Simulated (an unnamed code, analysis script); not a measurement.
## Magnetovolume effects in NiSeF

Aim: follow the moments and energy of NiSeF as the cell is scaled, from three starts.

Program: the unnamed code. Level of theory: PBE with U = 6 eV on Ni d (ortho-atomic projectors), PAW set soft_1. Results are calculated unless marked as measured.

### 1. The starting structure

The structure is orthorhombic, space group Pmmn (No. 59). Conventional cell: a = 3.150 Å, b = 3.818 Å, c = 7.852 Å, α = 90.00°, β = 90.00°, γ = 90.00°. Ni has 4 Se at 1.96 to 2.01 Å and 2 F at 2.29 Å nearest. F has 2 Ni at 2.29 Å nearest. Nearest to Se lie 4 Ni at 1.96 to 2.01 Å and 4 Se at 2.61 Å. Invented: CrClO (Pmmn) with F for Cl, Ni for Cr, Se for O. Farther neighbours and most contacts between anions are not listed.

The cell was made by swapping elements in a known structure type, so the compound is hypothetical in this form.

The cell of this run holds 6 atoms, 2 of them with a starting moment; values «a cell» refer to the cell of the run in question.

### 2. Two spin channels first

First a free collinear run, to see which state the typed moments lead to.

The input, input.yaml:

```yaml
crystal:
  lattice:
    - [3.149665, 0.0, 0.0]
    - [0.0, 3.817581, 0.0]
    - [0.0, 0.0, 7.851723]
  atoms:
    - { symbol: Ni, position: [0.0, 0.0, 0.10604032], spin: 2.0 }
    - { symbol: Ni, position: [0.5, 0.5, 0.89395968], spin: 2.0 }
    - { symbol: F, position: [0.0, 0.5, 0.68142194] }
    - { symbol: F, position: [0.5, 0.0, 0.31857806] }
    - { symbol: Se, position: [0.5, 0.0, 0.9478179] }
    - { symbol: Se, position: [0.0, 0.5, 0.0521821] }
magnetization:
  spin_polarized: true
kpoints:
  mp_grid: { grid: [5, 5, 3] }
hamiltonian:
  xc: pbe
  hubbard:
    projectors: ortho-atomic
    sites: [{ species: Ni, l: d, u_eff: 6.0 }]
  pseudopotentials: { kind: paw, paw: { folder: soft_1 } }
scf:
  occupations: { method: fermi_dirac, width: 0.05 }
  max_iter: 120
  convergence: { dr2_threshold: 1.0e-08 }
```

Command:

```bash
$ dft run input.yaml --threads 2 --pin off --max-ram 5120MiB --backend cpu --events-out ev --progress --plain --runs-dir out
```

Numbers of over 12 decimals in the logs are rounded to 6 here.

The program printed:

```text
Engine: dft, aarch64-unknown-linux-gnu
Pseudopotentials: kind: paw
Pseudopotential: Ni, paw, valence charge 18, recommended cutoff 420 eV (normal), soft_1/Ni.paw
Pseudopotential: F, paw, valence charge 7, recommended cutoff 420 eV (normal), soft_1/F.paw
Pseudopotential: Se, paw, valence charge 16, recommended cutoff 420 eV (normal), soft_1/Se.paw
Functional definition: PBE
  parameter kappa = 0.804
  parameter beta = 0.066725
  exchange = pbe_x(kappa = kappa, mu = beta*pi^2/3)
  correlation = pbe_c(beta = beta)
Crystal: 6 atoms, lattice volume = 94.410 Å³
Basis set: ecut = 420 eV, 1833 PW (Γ)
Bands: 52, of which v1, the nominal top of the filled ones, is band 41 counted from 1 (40 counted from 0)
Symmetry: 8 space group operations
Space group: Pmmn (ITA 59), of the structure as read, at distance tolerance 4.6e-5 Å
Magnetic group: BNS 59.405 (UNI 503), of the structure as read, at distance tolerance 4.6e-5 Å
k-points: 18 of 75
Non-local potential: Ni, projectors of the file, l = 0: 3, l = 1: 2, l = 2: 3, l = 3: 1
Non-local potential: F, projectors of the file, l = 0: 2, l = 1: 2, l = 2: 1
Non-local potential: Se, projectors of the file, l = 0: 2, l = 1: 2, l = 2: 3, l = 3: 1
PAW form: soft (Blöchl's): semilocal exchange-correlation on the pseudo side does not see the compensation charge
PAW one-centre angular grid: Ni, 590 points (default); XC on 64 Gauss nodes
PAW one-centre angular grid: F, 110 points (default); XC on 64 Gauss nodes
PAW one-centre angular grid: Se, 590 points (default); XC on 64 Gauss nodes
Initial density: superposition of atomic densities (chi_scale 0.1, normalization cell, long waves kept whole (reshape's long-wave potential 3.82 eV rms))
Starting moments: Σ|m| = 4 μB on 2 of 6 sites
Initial wavefunctions: pseudopotential atomic-orbital guess
Functional: x = pbe(κ = 0.804, μ = 0.219515), c = pbe(β = 0.066725)
SCF iter   1: F=—  HF=-24304.937437 eV  |F-HF|=—  |Δ(HF+E_count)|=         —  Δρ=4.59e-1 (↑3.01e-1 ↓4.59e-1)  dr2=8.99e2  dr2_m=1.54e1  M=0.393 μB ∫|m|=0.412 μB  β_m=0.30  ethr=3.10e-3  ⟨swp⟩=12.4  Hψ=10556  notcnv=0  defer=2
preconditioner: auto → none  [metal: Δε(μ)=0.032 eV  Ē_g=18.502 eV  σ=0.050 eV  W_gap=0.16  n_scr=30 (ndim 8)  ℏωp=25.9 eV  f_vac=0.298  D(μ)=3.19/eV (n_scr^D=22)  sad-step TF]
SCF iter   2: F=—  HF=-24226.644893 eV  |F-HF|=—  |Δ(HF+E_count)|=    7.83e1  Δρ=1.06e-1 (↑1.03e-1 ↓1.06e-1)  dr2=2.45e1  dr2_m=3.65e0  M=1.347 μB ∫|m|=1.442 μB  β_m=0.30  ethr=3.10e-3  ⟨swp⟩=5.1  Hψ=5758  notcnv=0  defer=116
SCF iter   3: F=—  HF=-24218.682975 eV  |F-HF|=—  |Δ(HF+E_count)|=    7.96e0  Δρ=8.29e-2 (↑8.29e-2 ↓4.88e-2)  dr2=5.46e0  dr2_m=1.35e0  M=1.435 μB ∫|m|=1.542 μB  β_m=0.30  ethr=3.10e-3  ⟨swp⟩=4.8  Hψ=4440  notcnv=0  defer=138
SCF iter   4: F=—  HF=-24217.491112 eV  |F-HF|=—  |Δ(HF+E_count)|=    1.19e0  Δρ=4.94e-2 (↑3.27e-2 ↓4.94e-2)  dr2=2.10e0  dr2_m=1.22e0  M=1.015 μB ∫|m|=1.183 μB  β_m=0.30  ethr=3.10e-3  ⟨swp⟩=4.5  Hψ=4526  notcnv=0  defer=123
SCF iter   5: F=—  HF=-24217.464078 eV  |F-HF|=—  |Δ(HF+E_count)|=   2.70e-2  Δρ=3.40e-2 (↑3.40e-2 ↓2.24e-2)  dr2=3.32e-1  dr2_m=6.06e-1  M=1.162 μB ∫|m|=1.273 μB  β_m=0.30  ethr=2.56e-3  ⟨swp⟩=2.7  Hψ=2571  notcnv=0  defer=124
SCF iter   6: F=—  HF=-24217.703762 eV  |F-HF|=—  |Δ(HF+E_count)|=   2.40e-1  Δρ=2.62e-2 (↑2.62e-2 ↓1.51e-2)  dr2=1.22e-1  dr2_m=3.40e-1  M=1.217 μB ∫|m|=1.324 μB  β_m=0.30  ethr=4.05e-4  ⟨swp⟩=3.8  Hψ=3339  notcnv=0  defer=122
SCF iter   7: F=—  HF=-24217.814630 eV  |F-HF|=—  |Δ(HF+E_count)|=   1.11e-1  Δρ=2.01e-2 (↑2.01e-2 ↓1.28e-2)  dr2=5.96e-2  dr2_m=2.30e-1  M=1.129 μB ∫|m|=1.237 μB  β_m=0.30  ethr=1.49e-4  ⟨swp⟩=3.5  Hψ=3079  notcnv=0  defer=122
Mixer restart at iter 7: flushing history
spin-set hold released at iteration 7 (site moments contracting): the magnetisation degrees of freedom join the quasi-Newton model from the next iteration; the mixer history was flushed
SCF iter   8: F=—  HF=-24217.863985 eV  |F-HF|=—  |Δ(HF+E_count)|=   4.94e-2  Δρ=1.64e-2 (↑1.20e-2 ↓1.64e-2)  dr2=5.80e-2  dr2_m=1.64e-1  M=1.141 μB ∫|m|=1.241 μB  β_m=0.56  ethr=7.27e-5  ⟨swp⟩=2.8  Hψ=2583  notcnv=0  defer=122
SCF iter   9: F=—  HF=-24217.997159 eV  |F-HF|=—  |Δ(HF+E_count)|=   1.33e-1  Δρ=1.98e-2 (↑1.98e-2 ↓1.22e-2)  dr2=7.77e-1  dr2_m=6.83e-2  M=0.950 μB ∫|m|=1.054 μB  β_m=0.29  ethr=7.07e-5  ⟨swp⟩=3.7  Hψ=3816  notcnv=0  defer=123  recentre
[...]
SCF 1 converged in 22 iterations: F = -24217.933469 eV  dr2 = 1.82e-9
  greatest PAW one-centre occupation: 1.002 electrons in one spin orbital (limit 2), on the Ni atom at site 1 (counted from 0), in its partial waves of l = 1
Symmetry: 1 space group operations
k-points: 38 of 75 (time reversal used)
Starting moments: Σ|m| = 2 μB on 2 of 6 sites
[...]
preconditioner: auto → none  [metal: Δε(μ)=0.021 eV  Ē_g=18.555 eV  σ=0.050 eV  W_gap=0.10  n_scr=30 (ndim 8)  ℏωp=25.9 eV  f_vac=0.298  D(μ)=4.14/eV (n_scr^D=38)  sad-step TF]
[...]
SCF iter  26: F=—  HF=-24217.933470 eV  |F-HF|=—  |Δ(HF+E_count)|=   1.16e-8  Δρ=7.31e-6 (↑6.28e-6 ↓7.31e-6)  dr2=4.52e-8  dr2_m=2.28e-8  M=0.715 μB ∫|m|=0.765 μB  β_m=0.52  ethr=3.18e-10  ⟨swp⟩=2.2  Hψ=4760  notcnv=0  defer=255
SCF iter  27: F=—  HF=-24217.933470 eV  |F-HF|=—  |Δ(HF+E_count)|=   2.68e-8  Δρ=7.61e-6 (↑6.83e-6 ↓7.61e-6)  dr2=1.22e-7  dr2_m=7.84e-9  M=0.715 μB ∫|m|=0.765 μB  β_m=0.44  ethr=5.52e-11  ⟨swp⟩=2.0  Hψ=6836  notcnv=0  defer=255
SCF iter  28: F=—  HF=-24217.933470 eV  |F-HF|=—  |Δ(HF+E_count)|=   4.65e-9  Δρ=7.15e-6 (↑2.42e-6 ↓7.15e-6)  dr2=7.86e-8  dr2_m=8.45e-9  M=0.715 μB ∫|m|=0.765 μB  β_m=0.45  ethr=5.52e-11  ⟨swp⟩=2.0  Hψ=4910  notcnv=0  defer=255
SCF iter  29: F=—  HF=-24217.933470 eV  |F-HF|=—  |Δ(HF+E_count)|=   2.52e-9  Δρ=4.10e-6 (↑4.10e-6 ↓3.68e-6)  dr2=4.26e-8  dr2_m=3.74e-9  M=0.715 μB ∫|m|=0.765 μB  β_m=0.42  ethr=5.52e-11  ⟨swp⟩=2.1  Hψ=4683  notcnv=0  defer=255
iter 30 did not close the SCF: its close was put off for a magnetic moment that had not settled (scf_convergence_deferred on its scf_iter line)
SCF iter  30: F=-24217.933470 eV  HF=-24217.933470 eV  |F-HF|=4.12e-9  |Δ(HF+E_count)|=  8.59e-10  Δρ=2.61e-6 (↑1.10e-6 ↓2.61e-6)  dr2=5.48e-9  dr2_m=2.46e-9  M=0.715 μB ∫|m|=0.765 μB  β_m=0.43  ethr=1.22e-11  ⟨swp⟩=1.9  Hψ=8979  notcnv=0
SCF iter  31: F=—  HF=-24217.933470 eV  |F-HF|=—  |Δ(HF+E_count)|=   1.62e-9  Δρ=2.01e-6 (↑2.01e-6 ↓1.77e-6)  dr2=1.01e-8  dr2_m=8.66e-10  M=0.715 μB ∫|m|=0.765 μB  β_m=0.39  ethr=6.69e-12  ⟨swp⟩=2.0  Hψ=5343  notcnv=0  defer=255
iter 32 did not close the SCF: its close was put off for a magnetic moment that had not settled (scf_convergence_deferred on its scf_iter line)
SCF iter  32: F=-24217.933470 eV  HF=-24217.933470 eV  |F-HF|=8.40e-10  |Δ(HF+E_count)|=  1.82e-10  Δρ=1.34e-6 (↑6.76e-7 ↓1.34e-6)  dr2=1.28e-9  dr2_m=7.70e-10  M=0.715 μB ∫|m|=0.765 μB  β_m=0.41  ethr=6.69e-12  ⟨swp⟩=1.1  Hψ=8894  notcnv=0
SCF iter  33: F=-24217.933470 eV  HF=-24217.933470 eV  |F-HF|=8.80e-10  |Δ(HF+E_count)|=  4.44e-10  Δρ=1.05e-6 (↑5.15e-7 ↓1.05e-6)  dr2=1.10e-9  dr2_m=3.60e-10  M=0.715 μB ∫|m|=0.765 μB  ethr=1.56e-12  ⟨swp⟩=1.0  Hψ=9119  notcnv=0
SCF 2 converged in 33 iterations: F = -24217.933470 eV  dr2 = 1.10e-9
  greatest PAW one-centre occupation: 1.002 electrons in one spin orbital (limit 2), on the Ni atom at site 0 (counted from 0), in its partial waves of l = 1
an SCF from ferromagnetic starting moments (1.00, 1.00, 0.00, 0.00, 0.00, 0.00 Bohr magnetons, atom by atom) closed no lower than the state that the run had reached (-0.00 meV in free energy), which stands; the SCF set out from the atoms and, under a Hubbard term, can stand on another filling of the shells than the run's state, so that by this SCF it is not known whether that order lies lower
SCF converged after 22 iterations
Magnetization: 0.7152 μB (41.3576 up, 40.6424 down)
Absolute magnetization: 0.7649 μB (∫|ρ↑−ρ↓|, with the PAW one-centre terms)
Spin contamination: 0.0122 ħ² per cell (⟨S²⟩ above its minimum at these occupations)
Per-site moments (μB) at R_I (Å): [(0.150579, 0.806467), (0.150579, 0.806467), (0.144426, 0.946501), (0.144426, 0.946501), (0.020614, 0.806467), (0.020614, 0.806467)]
Free energy (F): -24217.933469 eV
Harris-Foulkes:  -24217.933469 eV  (|F-HF|=9.39e-10)
Internal energy: -24217.903245 eV  (E = F + TS)
E sigma→0 (E₀):  -24217.918357 eV
Entropy (-TS):   -0.030224 eV (-5.037 meV/atom)
Fermi energy:    7.035125 eV
--- Per-component energies (eV) ---
  E_band       = -1914.061167
  E_kinetic    = 1338.639205
  E_local      = -26421.721667  (includes V_loc(G=0)·N_el)
  E_nonlocal   = -756.065960
  E_hartree    = 13202.604817
  E_xc         = -562.471187
  E_vxc        = -686.262303  (∫ρ·V_xc dr)
  E_hubbard    = 4.834217  (on-site DFT+U / exact-exchange correction)
  E_vhub       = -44.614646  (the Hubbard potential's part of the band-sum identity)
  E_paw        = -8000.138361  (= ΣΔE_a)
  E_vpaw       = -1749.244347  (= ΣTr[D̂ρ^β])
  E_aug_tail   = 0.002411  (compensation charges beyond the density's cutoff)
  E_ewald      = -3023.586719
  E_smearing   = -0.030224  (= −TS)
  E_closure    = 0.000000  (closes the sum)
  Σ components = -24217.933469   (vs F -24217.933469, Δ=0.00e0)
Occupation matrices written to <dir>
```

It took 91 s on 2 threads of Arm Neoverse V1, shared host; peak memory 0.56 GiB; 3 min of CPU time.

Spin moment in the atom's sphere by atom:

| atom | spin moment in the atom's sphere (μB) |
| --- | --- |
| Ni1 | 0.151 |
| Ni2 | 0.151 |
| F3 | 0.144 |
| F4 | 0.144 |
| Se5 | 0.021 |
| Se6 | 0.021 |

Tables count atoms from 1; parts of the log count from 0.

The run ends ferromagnetic, with a net moment of 0.715 μB a cell. Only this order was typed. The moments fell far under the 2 μB typed, which may or may not be the compound's spin state.

### 3. The same state on a denser mesh

Levels at the Fermi energy are partly filled, so moments and energy differences can hang on the k-mesh, and the state is solved again on a denser one.

input.yaml: that of step 2 with these lines changed.

```diff
@@ -15,3 +15,3 @@
 kpoints:
-  mp_grid: { grid: [5, 5, 3] }
+  mp_grid: { grid: [12, 10, 5] }
 hamiltonian:
@@ -26 +26,3 @@
   convergence: { dr2_threshold: 1.0e-08 }
+basis:
+  ecutwfc: 420.0
```

The program printed:

```text
[...]
Crystal: 6 atoms, lattice volume = 94.410 Å³
Basis set: ecut = 420 eV, 1833 PW (Γ)
Bands: 52, of which v1, the nominal top of the filled ones, is band 41 counted from 1 (40 counted from 0)
Symmetry: 8 space group operations
[...]
k-points: 126 of 600
[...]
Starting moments: Σ|m| = 4 μB on 2 of 6 sites
[...]
Per-site moments (μB) at R_I (Å): [(0.213237, 0.806467), (0.213237, 0.806467), (0.187847, 0.946501), (0.187847, 0.946501), (0.022583, 0.806467), (0.022583, 0.806467)]
Free energy (F): -24217.969824 eV
[...]
Internal energy: -24217.948033 eV  (E = F + TS)
E sigma→0 (E₀):  -24217.958928 eV
Entropy (-TS):   -0.021791 eV (-3.632 meV/atom)
Fermi energy:    7.029611 eV
[...]
Occupation matrices written to <dir>
[key lines of the parts left out:]
SCF converged after 22 iterations
Magnetization: 0.9410 μB (41.4705 up, 40.5295 down)
```

Wall time 10 min (2 threads); peak memory 2.2 GiB.

Spin moment in the atom's sphere by atom:

| atom | spin moment in the atom's sphere (μB) |
| --- | --- |
| Ni1 | 0.213 |
| Ni2 | 0.213 |
| F3 | 0.188 |
| F4 | 0.188 |
| Se5 | 0.023 |
| Se6 | 0.023 |

The run ends ferromagnetic, with a net moment of 0.941 μB a cell, against 0.715 μB on the first mesh.

The cell's volume is scaled by the factor named; fractional positions stay, and energies count from the lowest run.

### 4. Factor 0.8, typed moments

Three starts at each size show whether high-spin, low-spin and non-magnetic states coexist. One mesh, built for the smallest cell, and one cutoff serve all sizes, so that energies can be subtracted.

input.yaml: that of step 3 with these lines changed.

```diff
@@ -2,5 +2,5 @@
   lattice:
-    - [3.149665, 0.0, 0.0]
-    - [0.0, 3.817581, 0.0]
-    - [0.0, 0.0, 7.851723]
+    - [2.92388998, 0.0, 0.0]
+    - [0.0, 3.54392827, 0.0]
+    - [0.0, 0.0, 7.28889396]
   atoms:
@@ -15,3 +15,3 @@
 kpoints:
-  mp_grid: { grid: [12, 10, 5] }
+  mp_grid: { grid: [7, 6, 3] }
 hamiltonian:
@@ -28 +28,3 @@
   ecutwfc: 420.0
+output:
+  stress: true
```

Command:

```bash
$ dft run input.yaml --threads 1 --pin off --max-ram 2560MiB --backend cpu --events-out ev --progress --plain --runs-dir out
```

The program printed:

```text
Warning: output.stress: scf.convergence.dr2_threshold = 1e-8 eV is looser than the 6e-10 eV advised for a printed stress (1e-10 eV for each atom of the cell: 6). What an SCF threshold leaves in a stress goes as its square root, and in the free energy as the threshold itself, and one threshold admits the most on a small cell: [figures from the program's tests cut] Set scf.convergence.dr2_threshold to 6e-10 eV or tighter. The threshold is an SCF's pass mark: one that does not reach it within its budget of iterations ends unconverged, or closes short of it on a stop that the run arms, and scf.convergence.dr2_threshold's page says what that costs each kind of run
[...]
Crystal: 6 atoms, lattice volume = 75.528 Å³
Basis set: ecut = 420 eV, 1471 PW (Γ)
Bands: 52, of which v1, the nominal top of the filled ones, is band 41 counted from 1 (40 counted from 0)
Symmetry: 8 space group operations
[...]
k-points: 32 of 126
[...]
Starting moments: Σ|m| = 4 μB on 2 of 6 sites
[...]
SCF iter   1: F=—  HF=-24287.171332 eV  |F-HF|=—  |Δ(HF+E_count)|=         —  Δρ=5.02e-1 (↑3.20e-1 ↓5.02e-1)  dr2=8.33e2  dr2_m=1.52e1  M=0.492 μB ∫|m|=0.499 μB  β_m=0.30  ethr=3.10e-3  ⟨swp⟩=13.1  Hψ=20660  notcnv=0  defer=13
[...]
SCF iter  24: F=-24205.853283 eV  HF=-24205.853283 eV  |F-HF|=2.76e-10  |Δ(HF+E_count)|=   5.67e-9  Δρ=4.81e-7 (↑4.81e-7 ↓3.37e-7)  dr2=3.37e-10  dr2_m=5.95e-11  M=-0.001 μB ∫|m|=0.001 μB  ethr=2.02e-12  ⟨swp⟩=3.6  Hψ=17638  notcnv=0
SCF 1 converged in 24 iterations: F = -24205.853283 eV  dr2 = 3.37e-10
[...]
Symmetry: 1 space group operations
k-points: 64 of 126 (time reversal used)
Starting moments: Σ|m| = 2 μB on 2 of 6 sites
SCF iter   1: F=—  HF=-24290.400712 eV  |F-HF|=—  |Δ(HF+E_count)|=         —  Δρ=4.46e-1 (↑3.52e-1 ↓4.46e-1)  dr2=8.33e2  dr2_m=3.87e0  M=0.213 μB ∫|m|=0.218 μB  β_m=0.30  ethr=3.10e-3  ⟨swp⟩=12.6  Hψ=41266  notcnv=0  defer=30
[...]
SCF iter  19: F=—  HF=-24205.853262 eV  |F-HF|=—  |Δ(HF+E_count)|=   2.14e-5  Δρ=1.01e-4 (↑9.30e-5 ↓1.01e-4)  dr2=5.14e-6  dr2_m=5.06e-6  M=0.071 μB ∫|m|=0.074 μB  β_m=0.54  ethr=4.41e-8  ⟨swp⟩=3.0  Hψ=11641  notcnv=0  defer=413
[...]
SCF converged after 24 iterations
Magnetization: -0.0005 μB (40.9997 up, 41.0003 down)
Absolute magnetization: 0.0005 μB (∫|ρ↑−ρ↓|, with the PAW one-centre terms)
[...]
Per-site moments (μB) at R_I (Å): [(-0.000102769, 0.748658), (-0.000102769, 0.748658), (-8.783918325795705e-5, 0.878654), (-8.78391832579475e-5, 0.878654), (-1.7865047728589685e-5, 0.748658), (-1.7865047728484213e-5, 0.748658)]
Free energy (F): -24205.853283 eV
[...]
Internal energy: -24205.821026 eV  (E = F + TS)
E sigma→0 (E₀):  -24205.837154 eV
Entropy (-TS):   -0.032257 eV (-5.376 meV/atom)
Fermi energy:    10.836278 eV
[...]
--- Stress (GPa, compression-positive) ---
      143.160729       0.000000       0.000000
        0.000000     244.503992       0.000000
        0.000000       0.000000      82.581316
  P = ⅓ Tr σ = 156.7487 GPa (1567.487 kbar)
Occupation matrices written to <dir>
```

Wall time 3 min (1 thread); peak memory 0.63 GiB.

It ends non-magnetic, with 0 μB on the largest site.

### 5. Factor 0.8, starting moments cut to 30 %

A self-consistent run from these starting moments shows which magnetic state they lead to.

input.yaml: that of step 4 with these lines changed.

```diff
@@ -6,4 +6,4 @@
   atoms:
-    - { symbol: Ni, position: [0.0, 0.0, 0.10604032], spin: 2.0 }
-    - { symbol: Ni, position: [0.5, 0.5, 0.89395968], spin: 2.0 }
+    - { symbol: Ni, position: [0.0, 0.0, 0.10604032], spin: 0.6 }
+    - { symbol: Ni, position: [0.5, 0.5, 0.89395968], spin: 0.6 }
     - { symbol: F, position: [0.0, 0.5, 0.68142194] }
```

The program printed:

```text
[...]
Crystal: 6 atoms, lattice volume = 75.528 Å³
Basis set: ecut = 420 eV, 1471 PW (Γ)
Bands: 50, of which v1, the nominal top of the filled ones, is band 41 counted from 1 (40 counted from 0)
Symmetry: 8 space group operations
[...]
k-points: 32 of 126
[...]
Internal energy: -24205.821025 eV  (E = F + TS)
E sigma→0 (E₀):  -24205.837154 eV
Entropy (-TS):   -0.032257 eV (-5.376 meV/atom)
Fermi energy:    10.836271 eV
[...]
--- Stress (GPa, compression-positive) ---
      143.160714       0.000000       0.000000
        0.000000     244.504092       0.000000
        0.000000       0.000000      82.581278
  P = ⅓ Tr σ = 156.7487 GPa (1567.487 kbar)
Occupation matrices written to <dir>
[key lines of the parts left out:]
SCF converged after 25 iterations
Magnetization: 0.0006 μB (41.0003 up, 40.9997 down)
Free energy (F): -24205.853283 eV
```

Elapsed: 2.9 min, on 1 thread; peak memory 0.63 GiB.

It ends non-magnetic, with 0 μB on the largest site.

### 6. Factor 0.9, typed moments

A self-consistent run from these starting moments shows which magnetic state they lead to.

input.yaml, the sections that differ from step 5:

```yaml
crystal:
  lattice:
    - [3.04096812, 0.0, 0.0]
    - [0.0, 3.68583393, 0.0]
    - [0.0, 0.0, 7.58075521]
  atoms:
    - { symbol: Ni, position: [0.0, 0.0, 0.10604032], spin: 2.0 }
    - { symbol: Ni, position: [0.5, 0.5, 0.89395968], spin: 2.0 }
    - { symbol: F, position: [0.0, 0.5, 0.68142194] }
    - { symbol: F, position: [0.5, 0.0, 0.31857806] }
    - { symbol: Se, position: [0.5, 0.0, 0.9478179] }
    - { symbol: Se, position: [0.0, 0.5, 0.0521821] }
# magnetization, kpoints, hamiltonian, scf, basis, output: as in step 5
```

The program printed:

```text
[...]
Crystal: 6 atoms, lattice volume = 84.969 Å³
Basis set: ecut = 420 eV, 1635 PW (Γ)
Bands: 52, of which v1, the nominal top of the filled ones, is band 41 counted from 1 (40 counted from 0)
Symmetry: 8 space group operations
[...]
k-points: 32 of 126
[...]
Internal energy: -24213.209559 eV  (E = F + TS)
E sigma→0 (E₀):  -24213.223546 eV
Entropy (-TS):   -0.027974 eV (-4.662 meV/atom)
Fermi energy:    8.723198 eV
[...]
--- Stress (GPa, compression-positive) ---
       88.496792       0.000000       0.000000
        0.000000     160.198852       0.000000
        0.000000       0.000000      47.032492
  P = ⅓ Tr σ = 98.5760 GPa (985.760 kbar)
Occupation matrices written to <dir>
[key lines of the parts left out:]
SCF converged after 22 iterations
Magnetization: 0.5060 μB (41.2530 up, 40.7470 down)
Free energy (F): -24213.237533 eV
```

The job ended after 5 min (1 thread; peak memory 0.7 GiB).

It ends weakly spin-polarised, with 0.101 μB on the largest site.

(Part 1 of 2 ends here.)

[Logs and program files are shortened in this print: banners, set-up blocks, solver, clock and traceback lines can be left out without a mark of their own.]

[Logs are printed without paths, hosts, clocks, repeated set-up lines and the standing remarks that a program may print on its own settings, such as how far it seeks lower states.]

[Hosts, paths, dates, database ids (printed as entryN), source tags and the programs' standing remarks are cut or masked in the printed files.]

[Where the input sets lower_state_search to off, the program did not look for lower states, so one may exist.]
